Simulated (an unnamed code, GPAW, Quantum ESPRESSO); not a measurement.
# Bands by layer and vacuum level of monolayer TlF, part 2 of 6

How far below the vacuum do the levels of monolayer TlF lie, and where along the normal do they sit?

unnamed code, Quantum ESPRESSO 7.5 and GPAW 26.7.0; DFT, PBEsol, plane-wave PAW, default files, scalar-relativistic (the session's first sound run).

So far, gap on the k-mesh (eV): step 3 (relaxation) 2.80.

## Step 4: Bands by layer (continued)

Peaks of A(k,E) at the labelled points: for each region the eleven nearest the zero at most, each over 6 % of that point's highest, and the highest may be left out; weight and spread sum the levels within three half widths or 0.3 eV, so near peaks share levels. Peaks of the spectral function, the first 40 of 59 rows:

| point | weight on | E (eV) | A (1/eV) | weight near the peak | rms spread of levels (eV) |
| --- | --- | --- | --- | --- | --- |
| S | total | -5.03 | 3.986 | 1 | 0 |
| S | total | -2.03 | 6.109 | 2 | 0.044 |
| S | total | 0.01 | 3.975 | 1 | 0 |
| S | total | 3.03 | 4.016 | 1 | 0 |
| S | total | 3.57 | 4.068 | 1 | 0 |
| S | top | -5.03 | 0.821 | 0.206 | 0 |
| S | top | -2.07 | 0.796 | 0.227 | 0.036 |
| S | top | 0.01 | 0.478 | 0.12 | 0 |
| S | top | 3.03 | 1.18 | 0.29 | 0 |
| S | top | 3.57 | 1.879 | 0.466 | 0 |
| S | middle | -5.03 | 2.462 | 0.618 | 0 |
| S | middle | -1.99 | 5.017 | 1.605 | 0.044 |
| S | middle | 0.01 | 3.095 | 0.779 | 0 |
| S | middle | 3.03 | 1.766 | 0.448 | 0 |
| S | middle | 3.57 | 0.342 | 0.075 | 0 |
| Γ | total | -4.11 | 3.983 | 1 | 0 |
| Γ | total | -2.67 | 4.615 | 3 | 0.131 |
| Γ | total | -2.41 | 7.704 | 3 | 0.131 |
| Γ | total | 2.81 | 3.969 | 1 | 0 |
| Γ | total | 4.65 | 3.977 | 1 | 0 |
| Γ | top | -4.11 | 1.094 | 0.276 | 0 |
| Γ | top | -2.67 | 0.328 | 0.329 | 0.114 |
| Γ | top | -2.39 | 1.037 | 0.329 | 0.114 |
| Γ | top | 2.81 | 1.68 | 0.424 | 0 |
| Γ | top | 4.65 | 0.895 | 0.225 | 0 |
| Γ | middle | -4.11 | 1.924 | 0.481 | 0 |
| Γ | middle | -2.67 | 4.05 | 2.42 | 0.132 |
| Γ | middle | -2.41 | 5.966 | 2.42 | 0.132 |
| Γ | middle | 2.81 | 0.566 | 0.143 | 0 |
| N | total | -3.29 | 5.471 | 2 | 0.057 |
| N | total | -3.21 | 5.482 | 2 | 0.057 |
| N | total | -2.45 | 4.21 | 1 | 0 |
| N | total | -2.07 | 4.165 | 1 | 0 |
| N | total | 5.03 | 7.974 | 2 | 0.005 |
| N | top | -3.29 | 0.472 | 0.171 | 0.057 |
| N | top | -3.21 | 0.481 | 0.171 | 0.057 |
| N | top | -2.45 | 1.09 | 0.266 | 0 |
| N | top | -2.07 | 0.754 | 0.178 | 0 |
| N | top | 5.03 | 2.821 | 0.71 | 0.005 |
| N | middle | -3.29 | 4.645 | 1.701 | 0.057 |

The DOS has structure finer than the step of the table below, so its rows give means over 2 eV, whole bins alone (the curve runs from -22.5 to 8.13 eV). Peaks (eV: height): total -20.6: 8.21, -9.6: 28.6, -2.2: 7.87, 7.4: 4.33; Tl 5d -9.6: 28.5; F 2p -2.2: 7.43; Tl 6s -4.8: 1.44, -1.8: 0.401, -0.6: 0.553; Tl 6p 3.5: 2.22, 3.9: 2.07, 4.4: 1.38, 5.1: 1.41.

DOS against E, zero at the valence-band maximum; means over each step; values in states/eV/cell:

| E (eV) | total | Tl 5d | F 2p | Tl 6s | Tl 6p | F 2s |
| --- | --- | --- | --- | --- | --- | --- |
| -20 | 1.000 | 0.00345 | 5.3e-5 | 0.00580 | 0.0508 | 0.939 |
| -18 | 0 | 0 | 0 | 0 | 0 | 0 |
| -16 | 0 | 0 | 0 | 0 | 0 | 0 |
| -14 | 0 | 0 | 0 | 0 | 0 | 0 |
| -12 | 0 | 0 | 0 | 0 | 0 | 0 |
| -10 | 5.00 | 4.96 | 0.0261 | 0.00296 | 0.00344 | 0.00338 |
| -8 | 3.7e-4 | 3.7e-4 | 0 | 0 | 0 | 0 |
| -6 | 0.0639 | 1.0e-3 | 0.0227 | 0.0390 | 0.00104 | 1.5e-4 |
| -4 | 1.07 | 0.00749 | 0.417 | 0.547 | 0.0837 | 0.00938 |
| -2 | 2.34 | 0.0163 | 2.02 | 0.151 | 0.127 | 0.00490 |
| 0 | 0.532 | 0.00487 | 0.317 | 0.188 | 0.0168 | 0.00242 |
| 2 | 0.129 | 0 | 0.0112 | 0 | 0.115 | 9.1e-4 |
| 4 | 1.56 | 0.00123 | 0.0661 | 0.0207 | 1.32 | 0.0249 |
| 6 | 2.03 | 1.0e-3 | 0.0662 | 0.0311 | 0.593 | 0.00946 |

This run's widths, added to any smearing of the DOS itself: Gaussian 0.1 eV, Lorentzian 0.2 eV plus 0.05 an eV of depth. Table of intensity by binding energy, zero at the valence-band maximum; values in % of the maximum within 13 eV:

| binding energy (eV) | 21.2 eV | 100 eV | 1486.7 eV | 9251.7 eV |
| --- | --- | --- | --- | --- |
| -1 | 0.839 | 0.703 | 0.162 | 0.209 |
| 0 | 6.55 | 4.63 | 0.545 | 1.19 |
| 1 | 19.5 | 13.5 | 1.31 | 3.02 |
| 2 | 77.7 | 55.6 | 2.00 | 1.76 |
| 3 | 26.2 | 18.0 | 0.999 | 1.19 |
| 4 | 9.40 | 6.17 | 1.36 | 3.28 |
| 5 | 11.0 | 7.43 | 2.12 | 5.29 |
| 6 | 1.18 | 1.80 | 1.17 | 1.40 |
| 7 | 0.501 | 2.35 | 2.05 | 2.12 |
| 8 | 0.295 | 5.56 | 5.38 | 5.41 |
| 9 | - | 35.1 | 35.0 | 35.0 |
| 10 | - | 45.4 | 45.3 | 45.3 |
| 11 | - | 6.20 | 6.12 | 6.12 |
| 12 | - | 2.29 | 2.20 | 2.20 |
| 13 | - | 1.23 | 1.14 | 1.13 |
| 14 | - | 0.809 | 0.720 | 0.699 |
| 15 | - | 0.626 | 0.521 | 0.490 |
| 16 | - | 0.569 | 0.431 | 0.383 |
| 17 | - | 0.626 | 0.423 | 0.342 |
| 18 | - | 0.891 | 0.532 | 0.378 |
| 19 | - | 1.84 | 0.995 | 0.614 |
| 20 | - | 6.84 | 3.50 | 1.98 |
| 21 | - | 9.23 | 4.70 | 2.63 |
| 22 | - | 2.22 | 1.16 | 0.674 |

Maxima picked by a test of local sharpness, so broad peaks and shoulders can be missing; peaks within 0.45 eV of a curve's cut are left out. Valence peaks, by row:

```csv
photon energy (eV),binding energy (eV),height (% of the maximum within 13 eV),main shell,its share (%)
21.2,4.644,16.5,F 2p,76.25
21.2,2.144,100,F 2p,97.65
21.2,0.9439,19.9,F 2p,91.35
21.2,0.5939,19.7,F 2p,90.91
100,20.59,12.72,F 2s,98.57
100,9.544,100,Tl 5d,99.05
100,4.644,10.46,F 2p,86.93
100,2.144,71.3,F 2p,98.95
100,0.9439,13.72,F 2p,95.79
100,0.5939,13.53,F 2p,95.67
1487,20.59,6.471,F 2s,96.88
1487,9.544,100,Tl 5d,99.91
9252,9.544,100,Tl 5d,99.89
9252,4.644,7.741,Tl 6s,87.06
```

From the valence-band maximum. The planar mean, electrostatic potential by z:

z (Å), planar mean, electrostatic potential (eV) and a bar from the least value:
```
     0.00       4.95 ##############################
     0.42       4.95 ##############################
     0.83       4.95 ##############################
     1.25       4.95 ##############################
     1.67       4.95 ##############################
     1.94       4.95 ##############################
     2.36       4.95 ##############################
     2.78       4.95 ##############################
     3.19       4.95 ##############################
     3.61       4.95 ##############################
     4.03       4.95 ##############################
     4.44       4.94 ##############################
     4.86       4.93 ##############################
     5.28       4.90 ##############################
     5.56       4.83 ##############################
     5.97       4.55 #############################
     6.39       3.50 ###########################
     6.81      -0.82 ##################
     7.22      -8.04 ###
     7.64      -9.24 
     8.06      -3.49 ############
     8.47       2.63 #########################
     8.89       4.34 #############################
     9.31       4.78 ##############################
     9.58       4.87 ##############################
    10.00       4.93 ##############################
    10.42       4.94 ##############################
    10.83       4.95 ##############################
    11.25       4.95 ##############################
    11.67       4.95 ##############################
    12.08       4.95 ##############################
    12.50       4.95 ##############################
    12.92       4.95 ##############################
    13.19       4.95 ##############################
    13.61       4.95 ##############################
    14.03       4.95 ##############################
    14.44       4.95 ##############################
    14.86       4.95 ##############################
```

The intensity has structure finer than the step of the table below, so its rows give means over 1 eV, whole bins alone (the curve runs from -22.5 to 1.43 eV). Peaks (eV: height): F K -2.2: 99.9; F K, E along x -4.7: 19.2, -2.4: 59.0; F K, E along y -4.7: 19.8, -2.4: 57.6, -0.6: 27.2; F K, E along z -2.2: 197.

Shapes are the site's partial DOS without matrix elements, which overweights lines from ligand s bands. The intensity by emission energy less the core level's binding energy, zero at the valence-band maximum; means over each step; values in % of the unpolarised maximum:

```
emission energy less the core level's binding energy (eV)     F K  F K, E along x  F K, E along y  F K, E along z
                                                      -21  0.0240          0.0253          0.0255          0.0213
                                                      -20  0.0267          0.0281          0.0282          0.0238
                                                      -19  0.0295          0.0309          0.0310          0.0267
                                                      -18  0.0336          0.0351          0.0353          0.0303
                                                      -17  0.0387          0.0407          0.0408          0.0346
                                                      -16  0.0452          0.0478          0.0480          0.0399
                                                      -15  0.0537          0.0572          0.0575          0.0466
                                                      -14  0.0654          0.0703          0.0707          0.0552
                                                      -13  0.0824          0.0899          0.0905          0.0668
                                                      -12   0.111           0.125           0.126          0.0839
                                                      -11   0.185           0.218           0.221           0.117
                                                      -10   0.702           0.902           0.923           0.281
                                                       -9   0.694           0.897           0.918           0.266
                                                       -8   0.359           0.419           0.424           0.235
                                                       -7   0.517           0.608           0.616           0.327
                                                       -6    1.24            1.59            1.62           0.517
                                                       -5    8.72            12.4            12.8           0.956
                                                       -4    9.10            12.4            12.5            2.40
                                                       -3    29.3            34.8            34.7            18.5
                                                       -2    63.5            39.6            38.7             112
                                                       -1    18.8            24.5            24.5            7.51
                                                        0    7.93            10.8            11.2            1.74
```

Window up to 8.1 eV. Shell moments, by row:

```
element  shell  occupied states an atom  centre of occupied part (eV)  rms width of occupied part (eV)  centre up to the window's top (eV)  rms width up to the window's top (eV)
     Tl     6s                    1.867                        -3.406                            2.254                              -2.836                                  3.096
     Tl     6p                   0.5645                        -6.097                             6.91                               3.758                                  4.287
     Tl     5d                    9.994                        -9.516                           0.6322                              -9.508                                 0.7188
      F     2s                    1.919                        -20.26                             2.39                              -19.32                                  5.276
      F     2p                    5.611                        -2.388                            1.254                              -1.973                                  2.133
```

Shapes are the site's partial DOS without matrix elements, which overweights lines from ligand s bands. Emission peaks, by row:

| line | energy (eV) | height (%) |
| --- | --- | --- |
| F K | -4.644 | 13.43 |
| F K | -2.144 | 100 |
| F K | -0.9439 | 19.33 |
| F K, E along x | -4.644 | 19.27 |
| F K, E along x | -2.394 | 59.14 |
| F K, E along x | -0.9439 | 26.41 |
| F K, E along x | -0.5939 | 26.4 |
| F K, E along y | -4.644 | 19.8 |
| F K, E along y | -2.394 | 57.76 |
| F K, E along y | -0.8939 | 26.32 |
| F K, E along y | -0.5939 | 27.26 |
| F K, E along z | -2.144 | 201 |

Table of broadened DOS, unweighted empty DOS by E, zero at the valence-band maximum; read off at these points:

```
E (eV)  broadened DOS, unweighted empty DOS (states/eV/cell)
 1.750                                                4.6e-6
 2.000                                                3.8e-4
 2.250                                                0.0115
 2.500                                                 0.126
 2.750                                                 0.548
 3.000                                                  1.15
 3.250                                                  1.59
 3.500                                                  1.80
 3.631                                                  1.82
 3.750                                                  1.81
 4.000                                                  1.66
 4.250                                                  1.33
 4.500                                                  1.28
 4.750                                                  1.50
 5.000                                                  1.69
 5.031                                                  1.70
 5.250                                                  1.43
 5.500                                                  1.24
 5.750                                                  1.82
 6.000                                                  2.42
 6.250                                                  2.64
 6.500                                                  2.38
 6.750                                                  2.24
 7.000                                                  2.50
 7.250                                                  3.03
 7.500                                                  3.33
```

The spectra weight each projected shell by its atomic cross section (Dirac–Hartree–Slater) and angular factor, for linear light with the analyser at 30° from the polarisation. Broadening, on top of any smearing of the DOS itself: a Gaussian of 0.1 eV and a Lorentzian of 0.2 eV plus 0.05 times the binding energy (full widths), Fermi edge at 20 K. Each atom is damped by exp[−depth/(λ cos θ)], θ = 0° from the normal, λ from the universal curve. Curves are cut 10 eV under the photon energy, above any shell that the free atom's threshold puts out of reach, or at the lower edge of the window: 8.5 eV at 21.2 eV, 22.5 eV at 100 eV, 22.5 eV at 1486.7 eV and 22.5 eV at 9251.7 eV. Dipole terms alone, which is rough above 3 keV; no background, satellites or final-state effects.

Share of each shell in the spectrum's area (%), by photon energy:

| shell | 21.2 eV | 100 eV | 1486.7 eV | 9251.7 eV |
| --- | --- | --- | --- | --- |
| Tl 6s | 3.9 | 0.3 | 2.5 | 9.4 |
| Tl 6p | 3.9 | 0.1 | 0.3 | 1.0 |
| Tl 5d | 0.0 | 49.6 | 86.9 | 85.0 |
| F 2s | 0.0 | 10.2 | 8.8 | 4.5 |
| F 2p | 92.2 | 39.8 | 1.4 | 0.1 |

Regions along c: top from 8.0 to 11.5 Å, middle from 6.9 to 8.0 Å.

States with weight above 0.08 nearest the zero at S of the zone, within the window kept, -5.0 to 5.4 eV (levels that the program groups as degenerate share a row):

```csv
E (eV),"weight, total","weight, top","weight, middle"
-5.03,1.00,0.21,0.62
-2.07,1.00,0.18,0.68
-1.98,1.00,0.05,0.92
0.00,1.00,0.12,0.78
3.04,1.00,0.29,0.45
3.57,1.00,0.47,0.07
```

States with weight above 0.08 nearest the zero at Γ of the zone, within the window kept, -5.0 to 5.4 eV (levels that the program groups as degenerate share a row):

```csv
E (eV),"weight, total","weight, top","weight, middle"
-4.12,1.00,0.28,0.48
-2.68,1.00,0.06,0.90
-2.43,1.00,0.06,0.90
-2.38,1.00,0.21,0.62
2.80,1.00,0.42,0.14
4.66,1.00,0.23,0.01
```

States with weight above 0.08 nearest the zero at N of the zone, within the window kept, -5.0 to 5.4 eV (levels that the program groups as degenerate share a row):

```csv
E (eV),"weight, total","weight, top","weight, middle"
-3.31,1.00,0.08,0.85
-3.19,1.00,0.09,0.85
-2.46,1.00,0.27,0.50
-2.07,1.00,0.18,0.69
5.02,1.00,0.24,0.53
5.03,1.00,0.47,0.08
```

States with weight above 0.08 nearest the zero at P of the zone, within the window kept, -5.0 to 5.4 eV (levels that the program groups as degenerate share a row):

```
E (eV)  weight, total  weight, top  weight, middle
 -3.31           1.00         0.08            0.85
 -3.19           1.00         0.09            0.85
 -2.46           1.00         0.27            0.50
 -2.07           1.00         0.18            0.69
  5.02           1.00         0.24            0.53
  5.03           1.00         0.47            0.08
```

The largest force component on a free atom is 0.000 eV/Å, so the atoms are at rest for these settings too.

## Step 5: With spin–orbit coupling

This step: DFT, PBEsol, plane-wave PAW, default files, with spin-orbit coupling (unnamed code).

Spin–orbit coupling splits and shifts levels of heavy atoms, so the bands are solved again with spinors.

input.yaml reads:

```yaml
crystal:
  lattice:
    - [3.7758252409, 0.0, 0.0]
    - [-0.222641726, 3.7692554851, 0.0]
    - [0.0, 0.0, 15.0]
  atoms:
    - { symbol: Tl, position: [0.5, 0.5, 0.5] }
    - { symbol: F, position: [0.0, 0.0, 0.5] }
kpoints:
  mp_grid: { grid: [8, 8, 1] }
  band_path:
    path:
      - [[0.5, 0.0, 0.0], [0.0, 0.0, 0.0], [0.5, -0.5, 0.0]]
      - [[0.5, 0.5, 0.0], [0.0, 0.0, 0.0]]
    npoints: 20
scf:
  occupations: { method: fermi_dirac, width: 0.02 }
  n_extra_bands: 16
hamiltonian:
  xc: pbesol
  pseudopotentials: { kind: paw_fr }
output:
  forces: true
  write_potential: true
  volumetric_format: []
  fatbands: true
magnetization:
  noncollinear: true
  spin_orbit: true
```

The run is started by

```console
dft run input.yaml --threads 8 --pin off --max-ram 14336MiB --backend cpu --events-out ev --progress --plain --runs-dir out
```

Numbers of over 12 decimals in the logs are rounded to 6 here.

The program printed:

```text
[...]
non-collinear run that drives no moment, with spin-orbit: no starting moment large enough to seed its density (crystal.atoms[].spin), no starting occupations that ask for one, no magnetisation constraint and no magnetic field, so the semilocal B_xc is pinned to zero
Crystal: 2 atoms, lattice volume = 213.481 Å³
Basis set: ecut = 420 eV, 4215 PW (Γ), exchange–correlation on 54×54×216 points (8 copies of the dense FFT grid, shifted against one another)
Bands: 36, of which v1, the nominal top of the filled ones, is band 20 counted from 1 (19 counted from 0)
Symmetry: 8 space group operations + 8 with time reversal
[...]
k-points: 21 of 64
Projection manifold: j_resolved (fully-relativistic pseudo-atomic orbitals)
[...]
SCF iter   1: F=—  HF=-12132.530675 eV  |F-HF|=—  |Δ(HF+E_count)|=         —  Δρ=4.06e-2  dr2=4.38e0  dr2_m=0.00e0 (ungated)  ethr=3.10e-3  |M|=0.00e0 ∫|m|=0.00e0 μB  |m|>n=0.0e0 m-floor=0.0e0 τ_xc=0.0e0  β_m=0.30  ⟨swp⟩=8.1  Hψ=2147  notcnv=0  defer=82
[...]
spin=Noncollinear: Resta preconditioning applied to the charge; magnetization (m_x, m_y, m_z) channels mix plain (no charge-response kernel on spin).
SCF iter   2: F=—  HF=-12131.239234 eV  |F-HF|=—  |Δ(HF+E_count)|=    1.29e0  Δρ=1.10e-2  dr2=4.52e-1  dr2_m=0.00e0 (ungated)  ethr=3.10e-3  |M|=0.00e0 ∫|m|=0.00e0 μB  |m|>n=0.0e0 m-floor=0.0e0 τ_xc=0.0e0  β_m=0.34  ⟨swp⟩=2.2  Hψ=729  notcnv=0  defer=230
[...]
SCF iter   8: F=-12131.048851 eV  HF=-12131.048851 eV  |F-HF|=2.80e-9  |Δ(HF+E_count)|=   2.31e-7  Δρ=1.42e-6  dr2=4.19e-9  dr2_m=0.00e0 (ungated)  ethr=5.00e-10  |M|=0.00e0 ∫|m|=0.00e0 μB  |m|>n=0.0e0 m-floor=0.0e0 τ_xc=0.0e0  ⟨swp⟩=19.0  Hψ=3476  notcnv=0
SCF 1 converged in 8 iterations: F = -12131.048851 eV  dr2 = 4.19e-9
[...]
SCF converged after 8 iterations
Magnetization: |M| = 0.0000 μB,  M = (+0.0000, +0.0000, +0.0000) μB
Absolute magnetization: 0.0000 μB (∫|m|)
  site 0: m = (+0.0000, +0.0000, +0.0000) μB, |m| = 0.0000 μB  (R = 1.07 Å)
  site 1: m = (+0.0000, +0.0000, +0.0000) μB, |m| = 0.0000 μB  (R = 1.07 Å)
Free energy (F): -12131.048851 eV
[...]
Internal energy: -12131.048851 eV  (E = F + TS)
E sigma→0 (E₀):  -12131.048851 eV
Fermi energy:    -1.559912 eV
[...]
--- Band table (eV; the first three rows and the last of 21) ---
  k-point 0: bands = [... 16 lower, -5.3311, -5.3311, -5.2898, -5.2898, -0.1690, -0.1690, 1.8023, 1.8023, ... 12 higher]
  k-point 1: bands = [... 16 lower, -5.2440, -5.2440, -5.0617, -5.0617, -0.0965, -0.0965, 1.9589, 1.9589, ... 12 higher]
  k-point 2: bands = [... 16 lower, -5.1317, -5.1317, -4.2821, -4.2821, 0.0882, 0.0882, 2.1897, 2.1897, ... 12 higher]
  k-point 20: bands = [... 16 lower, -5.3085, -5.3085, -4.9732, -4.9732, 1.3607, 1.3607, 2.5098, 2.5098, ... 12 higher]
```

The job ended after 12 s (8 threads of AMD EPYC 7B13 (Zen 3), shared host; peak memory 1.3 GiB; 86 s of CPU time).

Numbers from this step:

```yaml
free_energy: -12131.0489 eV
fermi_energy: -1.560 eV
gap_on_the_k_mesh: 2.656 eV
gap_on_the_path: 2.656 eV
least_direct_gap_on_the_path: 2.656 eV
valence_top_on_path: 0 eV
ionisation_potential_upper_face: 4.981 eV
upper_vacuum_level_less_the_lowest_empty_level_kohn_sham_affinity: 2.325 eV
ionisation_potential_lower_face: 4.981 eV
```

The electronic bands at the labelled points (eV, zero at the valence-band maximum; v1 is the highest filled band, c1 the lowest empty one):

```csv
point,v4,v3,v2,v1,c1,c2
S,-1.99,-1.99,0.00,0.00,2.66,2.66
halfway,-2.24,-2.24,-1.40,-1.40,2.98,2.98
Γ,-2.44,-2.44,-2.40,-2.40,2.72,2.72
halfway,-2.19,-2.19,-1.01,-1.01,3.32,3.32
N,-2.42,-2.42,-2.09,-2.09,4.25,4.25
jump to P,-2.42,-2.42,-2.09,-2.09,4.25,4.25
halfway,-2.14,-2.14,-0.57,-0.57,3.31,3.31
Γ,-2.44,-2.44,-2.40,-2.40,2.72,2.72
```

The two runs compared:

```csv
quantity,this run,base run,difference
"ionisation potential, upper face (eV)",4.9807,4.947,0.0337
upper vacuum level less the lowest empty level (Kohn–Sham affinity) (eV),2.3251,2.1474,0.178
gap on the k-mesh (eV),2.6556,2.7996,-0.144
```

The two runs differ clearly in the upper vacuum level less the lowest empty level (Kohn–Sham affinity): 2.33 eV against 2.15 eV.

(Part 2 of 6 ends here.)

[Logs are printed without paths, hosts, clocks, repeated set-up lines and the standing remarks that a program may print on its own settings, such as how far it seeks lower states.]

[Hosts, paths, dates, database ids (printed as entryN), source tags and the programs' standing remarks are cut or masked in the printed files.]

[Maps of the electrostatic potential energy from the unnamed code leave out the sawtooth potential of an applied field or a dipole correction, so their vacuum need not be flat; work functions include it.]
